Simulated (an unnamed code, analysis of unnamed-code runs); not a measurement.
**The complex V_Si-P_Si in Si (Fd-3m) at charge −1**

Wanted: the geometry of V_Si-P_Si at charge −1 in Si (Fd-3m), and the states that it brings. We take a cell of 216 host atoms with 1 site emptied and 1 P put on a site of the host.

Program: the unnamed code. Level of theory: plane-wave PAW DFT, r2SCAN; relaxation and single points of a defect supercell at fixed charge in a uniform background. Results are calculated unless marked as measured.

## Step 1: Set-up

The cell holds 215 atoms: 214 Si and 1 P. Cell: a = 16.333 Å, b = 16.333 Å, c = 16.333 Å, α = 90.0°, β = 90.0°, γ = 90.0°. It derives from Si (space group Fd-3m). Nearest the centre at fractional (0.375, 0.375, 0.375): P105 at 1.18 Å, Si16 at 2.97 Å, Si78 at 2.97 Å, Si31 at 2.97 Å, Si106 at 2.97 Å, Si108 at 2.97 Å, Si107 at 2.97 Å, Si35 at 4.03 Å. The cell carries charge −1.

Known beforehand: the electronic dielectric constant, 13.32, and the static one, 13.32, computed on the host (DFPT, PBEsol, on the r2SCAN cell), and a cell off the functional's own equilibrium shifts the ionic part.

The cell's shortest repeat is 16.3 Å.

## Step 2: Relaxation, r2SCAN

Random displacements of about 0.05 Å break the site symmetry at the start, so that the relaxation can reach a distorted minimum if there is one. Forces are taken at the zone centre alone. The cell holds 1 electron more than the neutral one, with a uniform background that keeps it neutral on the whole.

Input file qm1.relax_smeared/input.yaml:

```yaml
crystal:
  lattice:
    - [16.33273869, 0.0, 0.0]
    - [0.0, 16.33273869, 0.0]
    - [0.0, 0.0, 16.33273869]
  atoms:
    - { symbol: Si, position: [0.0, 0.0, 0.0] }
    - { symbol: Si, position: [0.0, 0.16666667, 0.16666667] }
[... 3 atom lines left out ...]
    - { symbol: Si, position: [0.08333333, 0.25, 0.25] }
    - { symbol: Si, position: [0.25, 0.08333333, 0.25] }
    - { symbol: Si, position: [0.25, 0.25, 0.08333333] }
[... 3 atom lines left out ...]
    - { symbol: Si, position: [0.16666667, 0.16666667, 0.33333333] }
[... 3 atom lines left out ...]
    - { symbol: Si, position: [0.25, 0.25, 0.41666667] }
[... 10 atom lines left out ...]
    - { symbol: Si, position: [0.16666667, 0.33333333, 0.16666667] }
[... 2 atom lines left out ...]
    - { symbol: Si, position: [0.08333333, 0.58333333, 0.25] }
    - { symbol: Si, position: [0.25, 0.41666667, 0.25] }
[... 1 atom line left out ...]
    - { symbol: Si, position: [0.0, 0.33333333, 0.33333333] }
[... 1 atom line left out ...]
    - { symbol: Si, position: [0.16666667, 0.33333333, 0.5] }
    - { symbol: Si, position: [0.16666667, 0.5, 0.33333333] }
    - { symbol: Si, position: [0.08333333, 0.41666667, 0.41666667] }
[... 1 atom line left out ...]
    - { symbol: Si, position: [0.25, 0.41666667, 0.58333333] }
    - { symbol: Si, position: [0.25, 0.58333333, 0.41666667] }
[... 33 atom lines left out ...]
    - { symbol: Si, position: [0.33333333, 0.16666667, 0.16666667] }
[... 3 atom lines left out ...]
    - { symbol: Si, position: [0.41666667, 0.25, 0.25] }
    - { symbol: Si, position: [0.58333333, 0.08333333, 0.25] }
[... 1 atom line left out ...]
    - { symbol: Si, position: [0.33333333, 0.0, 0.33333333] }
    - { symbol: Si, position: [0.33333333, 0.16666667, 0.5] }
[... 1 atom line left out ...]
    - { symbol: Si, position: [0.5, 0.16666667, 0.33333333] }
    - { symbol: Si, position: [0.41666667, 0.08333333, 0.41666667] }
    - { symbol: Si, position: [0.41666667, 0.25, 0.58333333] }
[... 1 atom line left out ...]
    - { symbol: Si, position: [0.58333333, 0.25, 0.41666667] }
[... 8 atom lines left out ...]
    - { symbol: Si, position: [0.33333333, 0.33333333, 0.0] }
    - { symbol: Si, position: [0.33333333, 0.5, 0.16666667] }
    - { symbol: Si, position: [0.5, 0.33333333, 0.16666667] }
[... 1 atom line left out ...]
    - { symbol: Si, position: [0.41666667, 0.41666667, 0.08333333] }
    - { symbol: Si, position: [0.41666667, 0.58333333, 0.25] }
    - { symbol: Si, position: [0.58333333, 0.41666667, 0.25] }
[... 1 atom line left out ...]
    - { symbol: P, position: [0.33333333, 0.33333333, 0.33333333] }
    - { symbol: Si, position: [0.33333333, 0.5, 0.5] }
    - { symbol: Si, position: [0.5, 0.33333333, 0.5] }
    - { symbol: Si, position: [0.5, 0.5, 0.33333333] }
    - { symbol: Si, position: [0.41666667, 0.58333333, 0.58333333] }
    - { symbol: Si, position: [0.58333333, 0.41666667, 0.58333333] }
    - { symbol: Si, position: [0.58333333, 0.58333333, 0.41666667] }
    - { symbol: Si, position: [0.33333333, 0.33333333, 0.66666667] }
[... 2 atom lines left out ...]
    - { symbol: Si, position: [0.5, 0.5, 0.66666667] }
    - { symbol: Si, position: [0.41666667, 0.41666667, 0.75] }
[... 11 atom lines left out ...]
    - { symbol: Si, position: [0.33333333, 0.66666667, 0.33333333] }
[... 1 atom line left out ...]
    - { symbol: Si, position: [0.5, 0.66666667, 0.5] }
[... 1 atom line left out ...]
    - { symbol: Si, position: [0.41666667, 0.75, 0.41666667] }
[... 43 atom lines left out ...]
    - { symbol: Si, position: [0.66666667, 0.33333333, 0.33333333] }
    - { symbol: Si, position: [0.66666667, 0.5, 0.5] }
[... 2 atom lines left out ...]
    - { symbol: Si, position: [0.75, 0.41666667, 0.41666667] }
[... 34 atom lines left out ...]
    - { symbol: Si, position: [0.91666667, 0.91666667, 0.75] }
  host:
    repeats: [3, 3, 3]
    atoms:
      - { symbol: Si, position: [0.0, 0.0, 0.0] }
      - { symbol: Si, position: [0.0, 0.5, 0.5] }
      # ... 6 more atoms of the perfect host
total_charge: -1
basis:
  ecutwfc: 500
  xc_grid: 2
hamiltonian:
  xc: r2scan
kpoints:
  mp_grid: { grid: [1, 1, 1] }
scf:
  occupations: { method: fermi_dirac, width: 0.01 }
  max_iter: 80
output:
  forces: true
  charged_corrections:
    epsilon: 13.32
    static_epsilon: 13.32
    defect_position: [0.375, 0.375, 0.375]
relax:
  f_tol: 0.01
  max_steps: 80
  random_displacement: { amplitude: 0.05, seed: 9505 }
checkpoint:
  write: "../qm1.relax_smeared.run"
  compress: false
  write_wavefunctions: true
  write_every: 100000
```

On the command line:

```console
dft run input.yaml --threads 12 --pin off --max-ram 56524MiB --backend cuda --events-out ev --progress --plain --runs-dir out
```

The program printed:

```text
[... repeated set-up lines and file paths are left out, and long positions are rounded to six places ...]
Engine: dft, aarch64-unknown-linux-gnu
[...]
Pseudopotential: Si, paw, valence charge 4, recommended cutoff 500 eV (meta_gga), Si.paw
Pseudopotential: P, paw, valence charge 5, recommended cutoff 500 eV (meta_gga), P.paw
Functional definition: r2SCAN
[...]
Crystal: 215 atoms, lattice volume = 4356.894 Å³
Basis set: ecut = 500 eV, 110699 PW (Γ), exchange–correlation on 240×240×240 points (8 copies of the dense FFT grid, shifted against one another)
Bands: 646, of which v1, the nominal top of the filled ones, is band 431 counted from 1 (430 counted from 0)
[...]
k-points: 1
[...]
Functional: x = r2scan, c = r2scan; τ floored in thin density (d = 2e-4 eV/Å³)
[...]
SCF 1 converged in 12 iterations: F = -137502.822725 eV  dr2 = 1.63e-7
[...]
relax step   1: F+E_penalty+E_count = -137502.82272463 eV  Δ(F+E_penalty+E_count) = +0.000e0 eV  max|allowed force component| = 1.677e0 eV/Å  Δτ_max = 0.0000 Å  (12 SCF iters, dr2 threshold 2.50e-6 eV [...]
[... the SCF cycles and remarks between the steps are left out from here to the last step ...]
relax step   9: F+E_penalty+E_count = -137507.19515868 eV  Δ(F+E_penalty+E_count) = -7.834e-4 eV  max|allowed force component| = 5.586e-3 eV/Å  Δτ_max = 0.0040 Å  (5 SCF iters, dr2 threshold 1.07e-7 e [...]
[...]
relax step  10: F+E_penalty+E_count = -137507.19515870 eV  Δ(F+E_penalty+E_count) = -1.956e-8 eV  max|allowed force component| = 5.595e-3 eV/Å  Δτ_max = 0.0000 Å  (2 SCF iters, accepted)
[...]
SCF converged after 2 iterations
[...]
```

The job ended after 21 s (1 × NVIDIA GB200 with 12 threads of Arm Neoverse V2, shared host; peak memory 3.7 GiB; 49 s of CPU time).

The steps of the relaxation:

```tsv
step	energy less that of the first step (eV)	largest force component (eV/Å)
1	0.0000	1.6768
3	-4.1908	0.3022
5	-4.3536	0.1630
7	-4.3695	0.0670
9	-4.3724	0.0056
10	-4.3724	0.0056
```

The atoms that moved most (Å, from the sites as typed, ahead of the random displacement, the mean shift of all atoms taken out):

```tsv
atom	dx	dy	dz	length
Si108	-0.312	-0.321	0.607	0.755
Si107	0.051	0.261	-0.279	0.386
Si106	0.257	0.049	-0.273	0.378
Si102	0.009	-0.172	0.226	0.285
Si103	-0.168	0.007	0.223	0.279
Si86	0.071	0.170	-0.187	0.263
Si39	0.166	0.072	-0.183	0.258
Si122	-0.046	-0.107	0.115	0.164
```

The largest force component ends at 0.0056 eV/Å, within the tolerance of 0.01 eV/Å. The energy fell by 4.37 eV, counted from the randomly displaced start.

Neighbours of the ideal centre at the end:

```tsv
atom	distance (Å)
P105	1.180
Si108	2.437
Si107	2.767
Si106	2.769
Si31	2.933
Si78	2.934
Si16	2.940
Si102	3.766
Si103	3.772
Si86	3.797
Si39	3.802
```

## Step 3: Levels and charges at this geometry

This run also reports how far each state near the gap is spread.

Input file qm1.point/input.yaml:

```yaml
crystal:
  checkpoint: "../qm1.relax_smeared.run"
  host: checkpoint
total_charge: -1
basis:
  ecutwfc: 500
  xc_grid: 2
hamiltonian:
  xc: r2scan
kpoints:
  mp_grid: { grid: [1, 1, 1] }
scf:
  occupations: { method: fermi_dirac, width: 0.01 }
  max_iter: 80
output:
  forces: true
  eigenvalues: true
  charged_corrections:
    epsilon: 13.32
    static_epsilon: 13.32
    defect_position: [0.375, 0.375, 0.375]
  eigenstates: { localisation: true }
  populations: true
  band_densities: [{ bands: [v1, v1] }, { bands: [c1, c1] }]
  write_density: true
  write_potential: true
  volumetric_format: npy
checkpoint:
  read: "../qm1.relax_smeared.run"
  write: "../qm1.point.run"
  compress: false
  write_wavefunctions: false
  write_every: 100000
```

The program printed:

```text
crystal.checkpoint: the structure is that of <dir>, a `relax` run, at its step 10: its result, under r2scan at a charge of -1 e; 215 atoms read, 0 with a starting moment; crystal.structure_sha256 for  [...]
[...]
Crystal: 215 atoms, lattice volume = 4356.894 Å³
Basis set: ecut = 500 eV, 110699 PW (Γ), exchange–correlation on 240×240×240 points (8 copies of the dense FFT grid, shifted against one another)
Bands: 646, of which v1, the nominal top of the filled ones, is band 431 counted from 1 (430 counted from 0)
[...]
k-points: 1
[...]
SCF iter   2: F=-137507.195159 eV  HF=-137507.195159 eV  |F-HF|=1.60e-9  |Δ(HF+E_count)|=   2.30e-9  Δρ=2.05e-7  dr2=2.30e-9  dr2_τ=1.41e-11  ethr=1.00e-12  ⟨swp⟩=8.0  Hψ=2774  notcnv=0
SCF 1 converged in 2 iterations: F = -137507.195159 eV  dr2 = 2.30e-9
[...]
SCF converged after 2 iterations
Free energy (F): -137507.195159 eV
[...]
Fermi energy:    6.661343 eV
[...]
--- Forces (eV/Å), atoms counted from 1 ---
[...]
spilling = 0.009926 (of n_electrons = 862.000000)
--- Band densities, each state counted as filled ---
[...]
```

Wall time 6.9 s (1 × NVIDIA GB200 with 12 threads); peak memory 3 GiB; 36 s of CPU time.

States next to the filling edge at the first k-point, on the run's own zero (eigenstates.tsv). The participation number counts the atoms that a state is spread over, of 215; bands count from 0.

```tsv
spin	band	energy (eV)	occupation	participation	largest share on	share
both	425	5.557	2.00	106.7	Si128	0.03
both	426	5.590	2.00	47.8	P105	0.12
both	427	5.906	2.00	146.2	Si106	0.03
both	428	5.965	2.00	197.3	Si108	0.01
both	429	6.085	2.00	171.8	P105	0.03
both	430	6.420	2.00	23.3	Si106	0.12
both	431	6.904	0.00	110.8	Si108	0.04
both	432	6.939	0.00	167.9	Si24	0.01
both	433	6.940	0.00	164.7	Si108	0.02
both	434	6.949	0.00	170.4	Si199	0.01
both	435	6.951	0.00	154.3	Si195	0.01
```

Under r2SCAN at the zone centre alone, the highest filled state is spread over 23 of 215 atoms, and the lowest empty one, 0.48 eV above it, is spread over 111 of 215 atoms.

From the caveats of place-levels on the r2SCAN run of this state at the zone centre alone, each cut to its opening words:

- charge −1: it parts from the run at its places by a charge that spreads by about 3 Å along one vector (2.8 Å or more is wide), by its potential at epsilon 13.32, taken [...]
- charge −1: its only k-point is the zone centre, where a defect's energies can be off by tenths of an eV or more
- charge −1: its displacements don't fall off away from the defect: farther atoms stand 0.017 Å off the host's places

## Step 4: What came out

```yaml
charge: −1
total_moment: none, the run has no spin polarisation
energy_gained_in_the_first_finished_relaxation_of_this_state_as_set_up: 4.37 eV, from the randomly displaced start
largest_displacement_from_the_ideal_sites: 0.75 Å
atoms_nearest_to_the_centre: P 1.18, Si 2.44, Si 2.77, Si 2.77, Si 2.93, Si 2.93, Si 2.94 Å
correction_by_place_levels_image_charge_and_alignment_r2scan: 0.15 eV
highest_filled_state_at_the_first_k_point: spread over 23 of 215 atoms
lowest_empty_state_at_the_first_k_point: 0.48 eV above it, spread over 111 of 215 atoms
```

At charge −1 the cell relaxes by 4.37 eV from its start (a figure that depends in part on that start) in its first finished relaxation; after the last one (r2SCAN) atoms stand up to 0.75 Å from the ideal sites; at the first k-point the highest filled state is spread over 23 of 215 atoms and the lowest empty one lies 0.48 eV above it. place-levels (r2SCAN) holds charge −1 at 2 μB (lowest) and 0 μB (0.02 eV over the lowest), and puts (0/−1) at 0.67 eV above the valence top, with a gap of 0.77 eV. The energy fell by 4.372 eV from the randomly displaced start; against the sites as typed, Si108 ends farthest off, by 0.75 Å, once the mean shift is taken out. Limits: r2SCAN makes the gap too small and tends to spread out bound carriers.

[Logs are printed without paths, hosts, clocks, repeated set-up lines and the standing remarks that a program may print on its own settings, such as how far it seeks lower states.]

[Hosts, paths, dates, database ids (printed as entryN), source tags and the programs' standing remarks are cut or masked in the printed files.]

[A defect's name tells the site on which it was built; relaxed atoms can leave that site.]

[For some hosts the program warned that the k-mesh of the response run may be too coarse for force constants and the static dielectric constant; such warnings are not shown here.]
